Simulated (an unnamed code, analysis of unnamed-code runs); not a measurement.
# Charge state 0 of V_F in ScOF (P2_1/c), part 2 of 2

How does the lattice of ScOF (P2_1/c) respond to V_F at charge 0, and which states lie at the filling edge? The model is a cell of 48 host atoms with 1 F taken out.

unnamed code; plane-wave PAW DFT, PBEsol; relaxation and single points of a defect supercell.

So far: Starting point; Relaxation, PBEsol.

### 3. Single point

Level of this step: plane-wave PAW DFT, PBEsol; single point of a neutral defect supercell on the structure relaxed with PBEsol (unnamed code).

This run also reports how far each state near the gap is spread, and the spin density at the nuclei.

q0_M1.point/input.yaml reads:

```yaml
crystal:
  checkpoint: "../q0_M1.relax_smeared.run"
  host: checkpoint
basis:
  ecutwfc: 420
  xc_grid: 2
hamiltonian:
  xc: pbesol
kpoints:
  mp_grid: { grid: [1, 1, 1] }
magnetization:
  spin_polarized: true
  initial_magnetization: 1
  spin_locking: { lock_magnetization: hard }
scf:
  occupations: { method: fermi_dirac, width: 0.01 }
  max_iter: 60
output:
  forces: true
  eigenvalues: true
  charged_corrections:
    epsilon: [[3.33, 0.0, -0.09], [0.0, 4.06, 0.0], [-0.09, 0.0, 3.96]]
    static_epsilon: [[9.23, 0.0, -0.78], [0.0, 15.47, 0.0], [-0.78, 0.0, 14.34]]
    defect_position: [0.493161, 0.800897, 0.634998]
  eigenstates: { localisation: true }
  populations: true
  efg: {}
  band_densities: [{ bands: [v1, v1] }, { bands: [c1, c1] }]
  write_density: true
  write_potential: true
  volumetric_format: npy
  elf: true
checkpoint:
  read: "../q0_M1.relax_smeared.run"
  write: "../q0_M1.point.run"
  compress: false
  write_wavefunctions: false
  write_every: 100000
```

Run with:

```
> dft run input.yaml --threads 4 --pin off --max-ram 7536MiB --backend cpu --events-out ev --progress --plain --runs-dir out
```

Numbers of over 12 decimals in the logs are rounded to 6 here.

What it wrote:

```text
[...]
crystal.checkpoint: the structure is that of <dir>, a `relax` run, at its step 6: its result, under pbesol at a charge of 0 e; 47 atoms read, 0 with a starting moment; crystal.structure_sha256 for this input is
[...]
Crystal: 47 atoms, lattice volume = 542.398 Å³
Basis set: ecut = 420 eV, 10587 PW (Γ), exchange–correlation on 128×120×128 points (8 copies of the dense FFT grid, shifted against one another)
Bands: 236, of which v1, the nominal top of the filled ones, is band 189 counted from 1 (188 counted from 0)
Symmetry: 1 space group operations
[...]
k-points: 1
[...]
Starting moments: Σ|m| = 1 μB on 47 of 47 sites; this step starts from the density that it was given
[...]
SCF iter   1: F=—  HF=-54856.245809 eV  |F-HF|=—  |Δ(HF+E_count)|=         —  Δρ=9.04e-7 (↑9.04e-7 ↓7.51e-7)  dr2=2.04e-8  dr2_m=3.24e-10  M=1.000 μB ∫|m|=1.036 μB  β_m=0.30  ethr=1.71e-11  ⟨swp⟩=7.0  Hψ=1231  notcnv=0
[...]
SCF iter   2: F=-54856.245809 eV  HF=-54856.245809 eV  |F-HF|=1.93e-9  |Δ(HF+E_count)|=   1.57e-9  Δρ=5.62e-7 (↑5.62e-7 ↓4.94e-7)  dr2=7.76e-9  dr2_m=1.20e-10  M=1.000 μB ∫|m|=1.036 μB  ethr=5.41e-12  ⟨swp⟩=8.5  Hψ=2047  notcnv=0
SCF 1 converged in 2 iterations: F = -54856.245809 eV  dr2 = 7.76e-9
[...]
SCF converged after 2 iterations
Magnetization: 1.0000 μB (189.0000 up, 188.0000 down)
Absolute magnetization: 1.0380 μB (∫|ρ↑−ρ↓|, with the PAW one-centre terms)
[...]
Per-site moments (μB) at R_I (Å): [(0.066822, 0.848996), (0.00226483, 0.847967), (0.000803062, 0.849843), [... 44 left out ...]
Free energy (F): -54856.245809 eV
[...]
Internal energy: -54856.245809 eV  (E = F + TS)
E sigma→0 (E₀):  -54856.245809 eV
Fermi energy:    11.251052 (↑ 11.352699, ↓ 9.524300) eV
[...]
--- Forces (eV/Å), atoms counted from 1 ---
  atom   1  Sc     0.00071055    -0.00093559     0.00025662
  atom   2  Sc    -0.00017062     0.00028788    -0.00144509
  [... 8 atoms left out ...]
  atom  11  Sc    -0.00085137     0.00036647    -0.00066376
  [... 2 atoms left out ...]
  atom  14  Sc     0.00146623    -0.00017974    -0.00032204
  [... 6 atoms left out ...]
  atom  21  O      0.00114402    -0.00004077     0.00053171
  [... 5 atoms left out ...]
  atom  27  O      0.00000909     0.00086510     0.00049896
  [... 9 atoms left out ...]
  atom  37  F      0.00022917    -0.00011264     0.00011383
  [... 1 atom left out ...]
  atom  39  F      0.00051637    -0.00015387     0.00048745
  [... 3 atoms left out ...]
  atom  43  F     -0.00035282    -0.00018916     0.00027569
  [... 1 atom left out ...]
  atom  45  F      0.00010455     0.00010018     0.00049583
  atom  46  F     -0.00009016     0.00009612    -0.00039925
  [... 1 atom left out ...]
  max |Σ_I F_I| component: 8.79e-6 eV/Å
--- PAW observables at the nuclei: V_zz in 10²¹ V/m², potentials from the cell's mean, atoms counted from 1 ---
  atom   1  Sc V_zz =    -2.661614   η = 0.7508   by run symmetry: allowed
            electrostatic potential = -2368.966299 V   contact ρ = 48427.395018 e/Å³   contact ρ_s (e/Å³): all electrons +0.323062, valence +0.427337
  [... 18 lines on atoms farther from the defect left out ...]
  atom  11  Sc V_zz =    +3.488951   η = 0.3090   by run symmetry: allowed
[...]
atom  14  Sc V_zz =    +3.523492   η = 0.4015   by run symmetry: allowed
[...]
atom  21  O  V_zz =    -0.951933   η = 0.5562   by run symmetry: allowed
[...]
atom  27  O  V_zz =    +0.721198   η = 0.1222   by run symmetry: allowed
[...]
atom  37  F  V_zz =    +3.701769   η = 0.9908   by run symmetry: allowed
[...]
atom  39  F  V_zz =    -3.732292   η = 0.9203   by run symmetry: allowed
[...]
atom  43  F  V_zz =    -4.305029   η = 0.7428   by run symmetry: allowed
[...]
atom  45  F  V_zz =    -3.944523   η = 0.7926   by run symmetry: allowed
[...]
atom  46  F  V_zz =    -3.653074   η = 0.8887   by run symmetry: allowed
[...]
--- Band table (eV) ---
[...]
--- Löwdin populations: 47 sites ---
  site symbol       q [e]    m [muB]
     0     Sc      9.8915     0.2196
     1     Sc      9.7853     0.0046
  [... 8 atoms left out ...]
    10     Sc      9.9220     0.3039
  [... 2 atoms left out ...]
    13     Sc      9.9053     0.2480
  [... 6 atoms left out ...]
    20      O      6.6737     0.0005
  [... 5 atoms left out ...]
    26      O      6.6739    -0.0003
  [... 9 atoms left out ...]
    36      F      7.4788     0.0052
  [... 1 atom left out ...]
    38      F      7.4780     0.0026
  [... 3 atoms left out ...]
    42      F      7.4704     0.0033
  [... 1 atom left out ...]
    44      F      7.4773     0.0044
    45      F      7.4763     0.0062
  [... 1 atom left out ...]
  spilling = 0.002980 (of n_electrons = 377.000000)
--- Band densities, each state counted as filled ---
  window                                       electrons  max residual (eV)  cut levels
  bands: [v1, v1]                    1.000000 + 1.000000             7.8e-5           0
  bands: [c1, c1]                    1.000000 + 1.000000             3.1e-5           0
```

Elapsed: 12 s, on 4 threads of Intel Xeon Platinum 8488C (Sapphire Rapids), shared host; peak memory 1.1 GiB; 43 s of CPU time.

From eigenstates.tsv, first k-point; energies on the run's zero. The participation number counts the atoms that a state is spread over, of 47; bands count from 0.

| spin | band | energy (eV) | occupation | participation | largest share on | share |
| --- | --- | --- | --- | --- | --- | --- |
| down | 182 | 7.130 | 1.00 | 18.4 | O29 | 0.09 |
| down | 183 | 7.133 | 1.00 | 21.0 | O25 | 0.07 |
| down | 184 | 7.207 | 1.00 | 15.5 | O27 | 0.10 |
| down | 185 | 7.222 | 1.00 | 15.1 | O21 | 0.11 |
| down | 186 | 7.284 | 1.00 | 16.0 | O32 | 0.09 |
| down | 187 | 7.293 | 1.00 | 16.2 | O23 | 0.10 |
| down | 188 | 11.752 | 0.00 | 11.0 | Sc11 | 0.18 |
| down | 189 | 11.989 | 0.00 | 20.7 | Sc8 | 0.09 |
| down | 190 | 12.021 | 0.00 | 23.2 | Sc13 | 0.08 |
| down | 191 | 12.057 | 0.00 | 22.3 | Sc2 | 0.08 |
| down | 192 | 12.244 | 0.00 | 24.1 | Sc7 | 0.08 |
| up | 183 | 7.129 | 1.00 | 20.4 | O25 | 0.08 |
| up | 184 | 7.203 | 1.00 | 15.4 | O27 | 0.09 |
| up | 185 | 7.219 | 1.00 | 14.9 | O21 | 0.11 |
| up | 186 | 7.281 | 1.00 | 15.8 | O32 | 0.09 |
| up | 187 | 7.291 | 1.00 | 15.9 | O23 | 0.10 |
| up | 188 | 10.750 | 1.00 | 7.7 | Sc11 | 0.24 |
| up | 189 | 11.956 | 0.00 | 22.7 | Sc12 | 0.07 |
| up | 190 | 11.978 | 0.00 | 23.9 | Sc14 | 0.08 |
| up | 191 | 12.036 | 0.00 | 22.0 | Sc11 | 0.08 |
| up | 192 | 12.197 | 0.00 | 22.7 | Sc11 | 0.09 |
| up | 193 | 12.251 | 0.00 | 17.1 | Sc14 | 0.12 |

Under PBEsol at the zone centre alone, the highest filled state is spin up, spread over 8 of 47 atoms, and the lowest empty one, 1.00 eV above it, is spin down, spread over 11 of 47 atoms.

Löwdin populations of the atoms near the centre, and their excess over far atoms of the same element, which can also hold differences between inequivalent host sites (the log counts sites from 0):

```csv
atom,distance from the centre (Å),electrons,excess
Sc11,2.14,9.922,0.136
Sc14,2.22,9.905,0.119
Sc1,2.28,9.891,0.105
O21,2.46,6.674,0.002
F43,2.51,7.470,-0.008
F46,2.68,7.476,-0.002
F39,2.73,7.478,0.000
F45,2.73,7.477,-0.001
```

The largest moments in the atoms' spheres: Sc11 0.09, Sc14 0.07, Sc1 0.07, F46 0.01, F37 0.01, F43 0.01 μB.

Contact couplings A = (2/3) μ0 ge μB gN μN ρs / (2S h), for each element's most abundant magnetic isotope:

| atom | isotope | distance from the centre (Å) | contact spin density (e/Å³) | A (MHz) |
| --- | --- | --- | --- | --- |
| Sc11 | 45Sc | 2.14 | 0.818 | 131.8 |
| F46 | 19F | 2.68 | 0.178 | 111.0 |
| F45 | 19F | 2.73 | 0.166 | 103.3 |
| Sc14 | 45Sc | 2.22 | 0.526 | 84.8 |
| F39 | 19F | 2.73 | 0.131 | 81.6 |
| F43 | 19F | 2.51 | 0.119 | 74.5 |
| F37 | 19F | 2.77 | 0.111 | 69.5 |
| Sc1 | 45Sc | 2.28 | 0.323 | 52.1 |
| F33 | 19F | 5.12 | 0.0796 | 49.7 |
| Sc5 | 45Sc | 4.09 | 0.136 | 22.0 |

Spin density in the ab plane at fractional z = 0.635, through the centre, with atoms of Sc and O and F within 0.45 Å of it.

Ten even steps from '0' (-0.001 e/Å³) to '9' (0.069 e/Å³), each cell a mean:
```
000000000000122211000000000
000000000011344432100000000
000000000123566542100000000
000000000135788643100000000
000000001246899642100000000
000000001247998532100000000
000000000247997421000000000
000000000247975210000000000
000000000147852100000000000
000000000025520000000000000
000000000013100000000000000
000000000255200000000000000
000000000121000000000000000
000000000000000000000000000
000000000000000000000000000
000000000000000000000000000
000000000010000000000000000
000000000000000000000000000
000000000000000000000000000
000000000000000000000000000
000000000000000000000000000
000000000000000000000000000
000000000000000000000000000
000000000000001100000000000
```
Columns run along a (9.5 Å), rows up along b (8.4 Å). Atoms in or near the plane, at fractional coordinates: Sc at (0.38, 0.49), Sc at (0.88, 0.99), Sc at (0.09, 0.76), Sc at (0.59, 0.26), O at (0.38, 0.27), O at (0.88, 0.78), O at (0.13, 0.03), O at (0.63, 0.53), F at (0.99, 0.30).

Electrostatic potential energy in the ab plane at fractional z = 0.635, through the centre, with atoms of Sc and O and F within 0.45 Å of it. With pseudopotentials it is smooth inside the atoms' cores, unlike the true potential.

Values in eV, 13 rows by 16 columns, each cell a mean:
```
  8 -11  -5  11  12  13  14  14  13  13  13  12   7  -8 -20  -4
  7  -3  -4   6  12  13  14  13  13  13  13  13  11   5  -2   8
-13 -39 -30   2  12  14  13  13  13  14  14  13  12 -20 -33   0
-25 -41 -18   7  13  13  12  12  12  13  13  13   9 -19 -13   4
 -3  -4   5  -1   9  10   3   1   8  12  10  11  10  10  11   8
 11  11   7  -7   8  -3 -28 -22   3  -8 -25   3  11  12  13  12
 13  13  13  12   7 -14 -38 -18   4 -26 -25   8  12  13  14  14
  8  13  13  12   8   0  -4   5  10   3   4   9  12  13  14  12
-27   8  13  13  12  -1 -16   5   0 -21 -18   3  11  14  12 -18
-14  12  13  13  10 -28 -32   1 -24 -44 -30   3  12  14   8 -26
 10  13  13  12  10  -1   4   5 -16 -25  -4   8  12  12   9   6
  4   6  -4   7  10  11  12  10   6   6   5 -11   7   5 -10 -11
  2 -24 -35   3  11  12  13  13  13  13   9   5   8 -11 -40 -27
```
Columns run along a (9.5 Å; values clipped at the 3rd and 97th percentile), rows up along b (8.4 Å). Atoms in or near the plane, at fractional coordinates: Sc at (0.38, 0.49), Sc at (0.88, 0.99), Sc at (0.09, 0.76), Sc at (0.59, 0.26), O at (0.38, 0.27), O at (0.88, 0.78), O at (0.13, 0.03), O at (0.63, 0.53), F at (0.99, 0.30).

Valence density in the ab plane at fractional z = 0.635, through the centre, with atoms of Sc and O and F within 0.45 Å of it. It is the smooth field of the valence electrons, not physical close to the nuclei.

Ten steps, logarithmic in the rise over the least value, from '0' (0 e/Å³) to '9' (10 e/Å³), each cell a mean:
```
357763100000000001110146764
245532100000000000000134532
223431000000000000000124432
246652100000000000000246653
478873100000000000001368864
689873100000000000002479864
688852211000000000012477643
566533331001110011112344322
233235542112321123322222111
111256642246642356542110001
001246532578753588742100000
000233322688744788741000000
000111113677534677521000000
221000002454323454310000001
553100001344322333210000024
974100013566423566410000258
973100024787535888520001479
852000136897547998510001479
421000136775347887311101356
210111124543236764333211233
112333222221123323555311233
324665311100011124665323565
347886310000000024664236886
358985210000000013432247886
```
Columns run along a (9.5 Å), rows up along b (8.4 Å). Atoms in or near the plane, at fractional coordinates: Sc at (0.38, 0.49), Sc at (0.88, 0.99), Sc at (0.09, 0.76), Sc at (0.59, 0.26), O at (0.38, 0.27), O at (0.88, 0.78), O at (0.13, 0.03), O at (0.63, 0.53), F at (0.99, 0.30).

From the caveats of place-levels on the PBEsol run of this state at the zone centre alone, each cut to its opening words:

- charge 0 (1 μB): its only k-point is the zone centre, where a defect's energies can be off by tenths of an eV or more
- charge 0 (1 μB): its displacements don't fall off away from the defect: farther atoms stand 0.014 Å off the host's places
- charge 0 (1 μB): flagged: stability check not made

### 4. What came out

| Property | Result |
| --- | --- |
| charge | 0 |
| total moment | 1.00 μB, locked in the input |
| energy gained in the first finished relaxation of this state as set up | 1.82 eV, from the randomly displaced start |
| largest displacement from the ideal sites | 0.09 Å |
| atoms nearest to the centre | Sc 2.14, Sc 2.22, Sc 2.28, O 2.46, F 2.51, F 2.68, F 2.73, F 2.73 Å |
| highest filled state at the first k-point | spin up, spread over 8 of 47 atoms |
| lowest empty state at the first k-point | 1.00 eV above it, spin down, spread over 11 of 47 atoms |
| largest contact hyperfine coupling | 132 MHz (45Sc, Sc11) |

**Reading.** At charge 0 the cell relaxes by 1.82 eV from its start (a figure that depends in part on that start) in its first finished relaxation; after the last one (PBEsol) atoms stand up to 0.09 Å from the ideal sites; at the first k-point the highest filled state is spread over 8 of 47 atoms and the lowest empty one lies 1.00 eV above it. place-levels (PBEsol) holds charge 0 at 1 μB. The energy fell by 1.816 eV from the randomly displaced start; against the sites as typed, O21 ends farthest off, by 0.09 Å, once the mean shift is taken out. Limits: sampling at the zone centre alone can move energies of charged and open-shell states by tenths of an eV or more in cells of this size; the images are only 8.4 Å apart; PBEsol makes the gap too small and tends to spread out bound carriers.

[Logs are printed without paths, hosts, clocks, repeated set-up lines and the standing remarks that a program may print on its own settings, such as how far it seeks lower states.]

[Hosts, paths, dates, database ids (printed as entryN), source tags and the programs' standing remarks are cut or masked in the printed files.]

[A defect's name tells the site on which it was built; relaxed atoms can leave that site.]

[For some hosts the program warned that the k-mesh of the response run may be too coarse for force constants and the static dielectric constant; such warnings are not shown here.]
